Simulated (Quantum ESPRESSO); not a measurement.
# FeSb: parallel and opposed starts, part 2 of 3

Aim: find out which collinear order of FeSb costs least.

Quantum ESPRESSO 7.5; PBE; plane waves with GBRV 1.5 PBE potentials, no spin-orbit coupling.

So far, largest spin moment in the atom's sphere (μB): step 2 (start 1: ferro ++) 1.72.

The database entry behind the starting cell differs from later determinations by our own check (0.1 to 0.3 % short, probably kX units), so it need not match the best structure at ambient conditions.

**3. Start 2: antiferro +−**

pw.in reads:

```
&CONTROL
  calculation = 'scf'
  prefix = 'pwscf'
  outdir = './tmp'
  pseudo_dir = './pseudo'
  disk_io = 'nowf'
/
&SYSTEM
  ibrav = 0
  celldm(1) = 8
  nat = 4
  ntyp = 3
  ecutwfc = 40
  ecutrho = 280
  nbnd = 41
  occupations = 'smearing'
  smearing = 'fd'
  degauss = 0.00367493
  nspin = 2
  starting_magnetization(1) = 0.175
  starting_magnetization(2) = -0.175
  starting_magnetization(3) = 0
/
&ELECTRONS
  conv_thr = 8d-09
  electron_maxstep = 150
  mixing_beta = 0.3
/
ATOMIC_SPECIES
Fe1    55.8450 fe_pbe_v1.5.uspp.F.UPF
Fe2    55.8450 fe_pbe_v1.5.uspp.F.UPF
Sb    121.7600 sb_pbe_v1.4.uspp.F.UPF
CELL_PARAMETERS alat
   0.9590360082476    0.0000000000000    0.0000000000000
  -0.4795180041238    0.8305495462947    0.0000000000000
   0.0000000000000    0.0000000000000    1.2117868774163
ATOMIC_POSITIONS crystal
Fe1     0.0000000000    0.0000000000    0.0000000000
Fe2     0.0000000000    0.0000000000    0.5000000000
Sb      0.3333333333    0.6666666667    0.2500000000
Sb      0.6666666667    0.3333333333    0.7500000000
K_POINTS automatic
10 10 6 0 0 0
```

The run is started by

```sh
$ OMP_NUM_THREADS=1 mpirun -n 4 pw.x -nk 4 -in pw.in > pw.out
```

The program printed:

```text
[banner, memory and clock lines left out]
Program PWSCF v.7.5 starts

     Message from routine setup:
     using ibrav=0 with symmetry is DISCOURAGED, use correct ibrav instead

     bravais-lattice index     =            0
     lattice parameter (alat)  =       8.0000  a.u.
     unit-cell volume          =     494.1931 (a.u.)^3
     number of atoms/cell      =            4
     number of atomic types    =            3
     number of electrons       =        62.00
     number of Kohn-Sham states=           41
     kinetic-energy cutoff     =      40.0000  Ry
     charge density cutoff     =     280.0000  Ry
     scf convergence threshold =      8.0E-09
     mixing beta               =       0.3000
     number of iterations used =            8  plain     mixing
     Exchange-correlation=  SLA  PW   PBX  PBC
                           (   1   4   3   4   0   0   0)

     celldm(1)=   8.000000  celldm(2)=   0.000000  celldm(3)=   0.000000
     celldm(4)=   0.000000  celldm(5)=   0.000000  celldm(6)=   0.000000

     crystal axes: (cart. coord. in units of alat)
               a(1) = (   0.959036   0.000000   0.000000 )
               a(2) = (  -0.479518   0.830550   0.000000 )
               a(3) = (   0.000000   0.000000   1.211787 )

     reciprocal axes: (cart. coord. in units 2 pi/alat)
               b(1) = (  1.042714  0.602011 -0.000000 )
               b(2) = (  0.000000  1.204022  0.000000 )
               b(3) = (  0.000000 -0.000000  0.825228 )

     PseudoPot. # 1 for Fe read from file:
     fe_pbe_v1.5.uspp.F.UPF
     Pseudo is Ultrasoft + core correction, Zval = 16.0

     PseudoPot. # 2 for Fe read from file:
     fe_pbe_v1.5.uspp.F.UPF
     Pseudo is Ultrasoft + core correction, Zval = 16.0

     PseudoPot. # 3 for Sb read from file:
     sb_pbe_v1.4.uspp.F.UPF
     Pseudo is Ultrasoft + core correction, Zval = 15.0

     atomic species   valence    mass     pseudopotential
     Fe1              16.00    55.84500     Fe( 1.00)
     Fe2              16.00    55.84500     Fe( 1.00)
     Sb               15.00   121.76000     Sb( 1.00)

     Starting magnetic structure
     atomic species   magnetization
     Fe1             0.175
     Fe2            -0.175
     Sb              0.000

     12 Sym. Ops., with inversion, found

   Cartesian axes

     site n.     atom                  positions (alat units)
         1        Fe1    tau(   1) = (   0.0000000   0.0000000   0.0000000  )
         2        Fe2    tau(   2) = (   0.0000000   0.0000000   0.6058934  )
         3        Sb     tau(   3) = (  -0.0000000   0.5536997   0.3029467  )
         4        Sb     tau(   4) = (   0.4795180   0.2768498   0.9088402  )

     number of k points=    72  Fermi-Dirac smearing, width (Ry)=  0.0037
                       cart. coord. in units 2pi/alat
        k(    1) = (   0.0000000   0.0000000   0.0000000), wk =   0.0016667
        k(    2) = (   0.0000000   0.0000000   0.1375379), wk =   0.0033333
        k(    3) = (   0.0000000   0.0000000   0.2750759), wk =   0.0033333
        k(    4) = (   0.0000000   0.0000000  -0.4126138), wk =   0.0016667
        k(    5) = (   0.0000000   0.1204022   0.0000000), wk =   0.0100000
        [... 67 further k-points ...]

     Dense  grid:    39093 G-vectors     FFT dimensions: (  45,  45,  54)

     Smooth grid:    16887 G-vectors     FFT dimensions: (  32,  32,  40)

     Check: negative core charge=   -0.000026
     Generating pointlists ...
     new r_m :   0.2499 (alat units)  1.9994 (a.u.) for type    1
     new r_m :   0.2499 (alat units)  1.9994 (a.u.) for type    2
     new r_m :   0.2604 (alat units)  2.0828 (a.u.) for type    3

     Initial potential from superposition of free atoms

     starting charge      58.0000, renormalised to      62.0000
     Starting wfcs are   44 randomized atomic wfcs

     Self-consistent Calculation

     iteration #  1     ecut=    40.00 Ry     beta= 0.30
     Davidson diagonalization with overlap
     ethr =  1.00E-02,  avg # of iterations =  4.5

     total energy              =    -868.76192625 Ry
     estimated scf accuracy    <       8.46681169 Ry

     total magnetization       =     0.00 Bohr mag/cell
     absolute magnetization    =     3.91 Bohr mag/cell

     iteration #  2     ecut=    40.00 Ry     beta= 0.30
     Davidson diagonalization with overlap
     ethr =  1.00E-02,  avg # of iterations =  2.8

     total energy              =    -869.28434945 Ry
     estimated scf accuracy    <      11.50165912 Ry

     total magnetization       =    -0.00 Bohr mag/cell
     absolute magnetization    =     1.22 Bohr mag/cell

     [... further iterations left out ...]

     iteration # 20     ecut=    40.00 Ry     beta= 0.30
     Davidson diagonalization with overlap
     ethr =  4.50E-11,  avg # of iterations =  1.1

     total energy              =    -870.55464040 Ry
     estimated scf accuracy    <       0.00000002 Ry

     total magnetization       =    -0.00 Bohr mag/cell
     absolute magnetization    =     3.03 Bohr mag/cell

     iteration # 21     ecut=    40.00 Ry     beta= 0.30
     Davidson diagonalization with overlap
     ethr =  3.01E-11,  avg # of iterations =  2.0

     Magnetic moment per site  (integrated on atomic sphere of radius R)
     atom   1 (R=0.250)  charge= 14.6358  magn=  1.3760
     atom   2 (R=0.250)  charge= 14.6357  magn= -1.3776
     atom   3 (R=0.260)  charge= 12.1472  magn=  0.0000
     atom   4 (R=0.260)  charge= 12.1472  magn=  0.0000

     End of self-consistent calculation

     Number of k-points >= 100: set verbosity='high' to print the bands.

     the Fermi energy is    14.3479 ev

!    total energy              =    -870.55464043 Ry
     estimated scf accuracy    <          5.3E-09 Ry
     smearing contrib. (-TS)   =      -0.00377673 Ry
     internal energy E=F+TS    =    -870.55086370 Ry

     The total energy is F=E-TS. E is the sum of the following terms:
     one-electron contribution =    -440.11858653 Ry
     hartree contribution      =     256.37161650 Ry
     xc contribution           =    -146.66385819 Ry
     ewald contribution        =    -540.14003548 Ry

     total magnetization       =    -0.00 Bohr mag/cell
     absolute magnetization    =     3.03 Bohr mag/cell

     convergence has been achieved in  21 iterations
```

Run time: 73 s. Hardware: 4 MPI ranks of Intel Xeon Platinum 8488C (Sapphire Rapids), shared host; peak memory 0.63 GiB.

Spin moment in the atom's sphere by atom:

```tsv
atom	spin moment in the atom's sphere (μB)
Fe1	1.38
Fe2	-1.38
Sb3	0.00
Sb4	0.00
```

This step gave:

```yaml
smearing_term_ts: 0.05139 eV
magnetization: 0 μB
absolute_magnetization: 3.029 μB
final_state: antiferromagnetic
```

Spin density in the ac plane at fractional y = 0.000, with atoms of Fe within 0.2 Å of it.

Values in e/Å³, 17 rows by 14 columns, each cell a mean:
```
 1.8  0.9  0.2  0.0  0.0  0.0  0.0  0.0  0.0  0.0  0.0  0.1  0.6  1.7
 0.4  0.3  0.1  0.0  0.0  0.0  0.0  0.0  0.0  0.0  0.0  0.1  0.2  0.4
 0.1  0.1  0.0  0.0  0.0  0.0  0.0  0.0  0.0  0.0  0.0  0.0  0.1  0.1
 0.0  0.0  0.0  0.0  0.0  0.0  0.0  0.0  0.0  0.0  0.0  0.0  0.0  0.0
 0.0  0.0  0.0  0.0  0.0  0.0  0.0  0.0  0.0  0.0  0.0  0.0  0.0  0.0
-0.1 -0.1  0.0  0.0  0.0  0.0  0.0  0.0  0.0  0.0  0.0  0.0 -0.1 -0.1
-0.5 -0.3 -0.1  0.0  0.0  0.0  0.0  0.0  0.0  0.0  0.0 -0.1 -0.3 -0.5
-2.1 -1.0 -0.2  0.0  0.0  0.0  0.0  0.0  0.0  0.0  0.0 -0.1 -0.6 -1.9
-2.5 -1.1 -0.2  0.0  0.0  0.0  0.0  0.0  0.0  0.0  0.0 -0.1 -0.7 -2.2
-1.0 -0.6 -0.2  0.0  0.0  0.0  0.0  0.0  0.0  0.0  0.0 -0.1 -0.4 -1.0
-0.1 -0.1 -0.1  0.0  0.0  0.0  0.0  0.0  0.0  0.0  0.0  0.0 -0.1 -0.2
 0.0  0.0  0.0  0.0  0.0  0.0  0.0  0.0  0.0  0.0  0.0  0.0  0.0  0.0
 0.0  0.0  0.0  0.0  0.0  0.0  0.0  0.0  0.0  0.0  0.0  0.0  0.0  0.0
 0.0  0.0  0.0  0.0  0.0  0.0  0.0  0.0  0.0  0.0  0.0  0.0  0.0  0.0
 0.2  0.2  0.1  0.0  0.0  0.0  0.0  0.0  0.0  0.0  0.0  0.1  0.1  0.2
 1.2  0.7  0.2  0.0  0.0  0.0  0.0  0.0  0.0  0.0  0.0  0.1  0.5  1.2
 2.6  1.2  0.2  0.0  0.0  0.0  0.0  0.0  0.0  0.0  0.0  0.1  0.7  2.3
```
Columns run along a (4.1 Å), rows up along c (5.1 Å). Atoms in or near the plane, at fractional coordinates: Fe at (0.00, 0.00), Fe at (0.00, 0.50).

Valence density in the ac plane at fractional y = 0.000, with atoms of Fe within 0.2 Å of it. It is the smooth field of the valence electrons, not physical close to the nuclei.

Ten steps, logarithmic in the rise over the least value, from '0' (0 e/Å³) to '9' (22 e/Å³), each cell a mean:
```
98410000001379
75210000000247
32100000000112
11000000000011
11000000000011
32100000000123
75310000000247
98410000001379
98510000001379
97310000001268
53100000000134
21000000000011
11000000000001
21100000000012
54200000000135
97410000001369
99510000001489
```
Columns run along a (4.1 Å), rows up along c (5.1 Å). Atoms in or near the plane, at fractional coordinates: Fe at (0.00, 0.00), Fe at (0.00, 0.50).

**4. Start 3: antiferro q=(0,1/2,0) +−+−**

The cell is doubled to 8 atoms to hold this order. The wavevector q is in fractions of the reciprocal vectors of the crystal's primitive cell, as the cells of these inputs are built from it; moments change sign between cells as cos(2π q·R).

pw.in reads:

```
&CONTROL
  calculation = 'scf'
  prefix = 'pwscf'
  outdir = './tmp'
  pseudo_dir = './pseudo'
  disk_io = 'nowf'
/
&SYSTEM
  ibrav = 0
  celldm(1) = 8
  nat = 8
  ntyp = 3
  ecutwfc = 40
  ecutrho = 280
  nbnd = 77
  occupations = 'smearing'
  smearing = 'fd'
  degauss = 0.00367493
  nspin = 2
  starting_magnetization(1) = 0.175
  starting_magnetization(2) = -0.175
  starting_magnetization(3) = 0
/
&ELECTRONS
  conv_thr = 1.6d-08
  electron_maxstep = 150
  mixing_beta = 0.3
/
ATOMIC_SPECIES
Fe1    55.8450 fe_pbe_v1.5.uspp.F.UPF
Fe2    55.8450 fe_pbe_v1.5.uspp.F.UPF
Sb    121.7600 sb_pbe_v1.4.uspp.F.UPF
CELL_PARAMETERS alat
   0.9590360082476    0.0000000000000    0.0000000000000
  -0.9590360082476    1.6610990925895    0.0000000000000
   0.0000000000000    0.0000000000000    1.2117868774163
ATOMIC_POSITIONS crystal
Fe1     0.0000000000    0.0000000000    0.0000000000
Fe2     0.0000000000    0.5000000000    0.0000000000
Fe1     0.0000000000    0.0000000000    0.5000000000
Fe2     0.0000000000    0.5000000000    0.5000000000
Sb      0.3333333333    0.3333333334    0.2500000000
Sb      0.3333333333    0.8333333333    0.2500000000
Sb      0.6666666667    0.1666666666    0.7500000000
Sb      0.6666666667    0.6666666666    0.7500000000
K_POINTS automatic
10 5 6 0 0 0
```

The program printed:

```text
     [... lines left out ...]
Program PWSCF v.7.5 starts
     [... lines left out ...]
     number of atoms/cell      =            8
     [... lines left out ...]
     number of electrons       =       124.00
     number of Kohn-Sham states=           77
     kinetic-energy cutoff     =      40.0000  Ry
     charge density cutoff     =     280.0000  Ry
     scf convergence threshold =      1.6E-08
     [... lines left out ...]
      8 Sym. Ops., with inversion, found ( 4 have fractional translation)
     [... lines left out ...]
     number of k points=    72  Fermi-Dirac smearing, width (Ry)=  0.0037
     [... lines left out ...]
     iteration # 14     ecut=    40.00 Ry     beta= 0.30
     [... lines left out ...]
     Magnetic moment per site  (integrated on atomic sphere of radius R)
     atom   1 (R=0.250)  charge= 14.6227  magn=  1.9444
     atom   2 (R=0.250)  charge= 14.6222  magn= -1.9444
     atom   3 (R=0.250)  charge= 14.6227  magn=  1.9444
     atom   4 (R=0.250)  charge= 14.6222  magn= -1.9444
     atom   5 (R=0.260)  charge= 12.1535  magn=  0.0192
     atom   6 (R=0.260)  charge= 12.1540  magn= -0.0192
     atom   7 (R=0.260)  charge= 12.1540  magn= -0.0192
     atom   8 (R=0.260)  charge= 12.1535  magn=  0.0192
     [... lines left out ...]
     the Fermi energy is    14.3746 ev
!    total energy              =   -1741.17630629 Ry
     estimated scf accuracy    <          9.6E-09 Ry
     smearing contrib. (-TS)   =      -0.00463595 Ry
     [... lines left out ...]
     total magnetization       =     0.00 Bohr mag/cell
     absolute magnetization    =     8.54 Bohr mag/cell
     convergence has been achieved in  14 iterations
```

It took 3.9 min on 4 MPI ranks; peak memory 1.4 GiB.

Spin moment in the atom's sphere by atom:

```tsv
atom	spin moment in the atom's sphere (μB)
Fe1	1.94
Fe2	-1.94
Fe3	1.94
Fe4	-1.94
Sb5	0.02
Sb6	-0.02
Sb7	-0.02
Sb8	0.02
```

Read from the output:

```yaml
smearing_term_ts: 0.06308 eV
magnetization: 0 μB
absolute_magnetization: 8.539 μB
final_state: antiferromagnetic
```

**5. Run 4, typed as antiferro q=(0,0,1/2) +−+−**

This order needs a doubled cell of 8 atoms.

pw.in reads:

```
&CONTROL
  calculation = 'scf'
  prefix = 'pwscf'
  outdir = './tmp'
  pseudo_dir = './pseudo'
  disk_io = 'nowf'
/
&SYSTEM
  ibrav = 0
  celldm(1) = 8
  nat = 8
  ntyp = 3
  ecutwfc = 40
  ecutrho = 280
  nbnd = 77
  occupations = 'smearing'
  smearing = 'fd'
  degauss = 0.00367493
  nspin = 2
  starting_magnetization(1) = 0.175
  starting_magnetization(2) = -0.175
  starting_magnetization(3) = 0
/
&ELECTRONS
  conv_thr = 1.6d-08
  electron_maxstep = 150
  mixing_beta = 0.3
/
ATOMIC_SPECIES
Fe1    55.8450 fe_pbe_v1.5.uspp.F.UPF
Fe2    55.8450 fe_pbe_v1.5.uspp.F.UPF
Sb    121.7600 sb_pbe_v1.4.uspp.F.UPF
CELL_PARAMETERS alat
   0.9590360082476    0.0000000000000    0.0000000000000
  -0.4795180041238    0.8305495462947    0.0000000000000
   0.0000000000000    0.0000000000000    2.4235737548326
ATOMIC_POSITIONS crystal
Fe1     0.0000000000    0.0000000000    0.0000000000
Fe2     0.0000000000    0.0000000000    0.5000000000
Fe1     0.0000000000    0.0000000000    0.2500000000
Fe2     0.0000000000    0.0000000000    0.7500000000
Sb      0.3333333333    0.6666666667    0.1250000000
Sb      0.3333333333    0.6666666667    0.6250000000
Sb      0.6666666667    0.3333333333    0.3750000000
Sb      0.6666666667    0.3333333333    0.8750000000
K_POINTS automatic
10 10 3 0 0 0
```

The program printed:

```text
     [... lines left out ...]
Program PWSCF v.7.5 starts
     [... lines left out ...]
     number of atoms/cell      =            8
     [... lines left out ...]
     number of electrons       =       124.00
     number of Kohn-Sham states=           77
     kinetic-energy cutoff     =      40.0000  Ry
     charge density cutoff     =     280.0000  Ry
     scf convergence threshold =      1.6E-08
     [... lines left out ...]
     12 Sym. Ops. (no inversion) found ( 6 have fractional translation)
     [... lines left out ...]
     number of k points=    28  Fermi-Dirac smearing, width (Ry)=  0.0037
     [... lines left out ...]
     iteration # 18     ecut=    40.00 Ry     beta= 0.30
     [... lines left out ...]
     Magnetic moment per site  (integrated on atomic sphere of radius R)
     atom   1 (R=0.250)  charge= 14.6287  magn=  1.6906
     atom   2 (R=0.250)  charge= 14.6286  magn= -1.6905
     atom   3 (R=0.250)  charge= 14.6287  magn=  1.6906
     atom   4 (R=0.250)  charge= 14.6286  magn= -1.6905
     atom   5 (R=0.260)  charge= 12.1457  magn= -0.0531
     atom   6 (R=0.260)  charge= 12.1457  magn=  0.0531
     atom   7 (R=0.260)  charge= 12.1556  magn= -0.0000
     atom   8 (R=0.260)  charge= 12.1556  magn= -0.0000
     [... lines left out ...]
     the Fermi energy is    14.3816 ev
!    total energy              =   -1741.14258071 Ry
     estimated scf accuracy    <          6.7E-09 Ry
     smearing contrib. (-TS)   =      -0.00604913 Ry
     [... lines left out ...]
     total magnetization       =     0.00 Bohr mag/cell
     absolute magnetization    =     7.45 Bohr mag/cell
     convergence has been achieved in  18 iterations
```

Run time: 2.2 min. Hardware: 4 MPI ranks; peak memory 1 GiB; 8.9 min of CPU time.

This step gave:

```yaml
smearing_term_ts: 0.08230 eV
magnetization: 0 μB
absolute_magnetization: 7.453 μB
final_state: antiferromagnetic
largest_moment: 1.691 μB
```

(Part 2 of 3 ends here.)

[Logs and program files are shortened in this print: banners, set-up blocks, solver, clock and traceback lines can be left out without a mark of their own.]

[Logs are printed without paths, hosts, clocks, repeated set-up lines and the standing remarks that a program may print on its own settings, such as how far it seeks lower states.]

[Hosts, paths, dates, database ids (printed as entryN), source tags and the programs' standing remarks are cut or masked in the printed files.]

[Where a cell is said to come from a database of computed structures, the database is the Materials Project.]
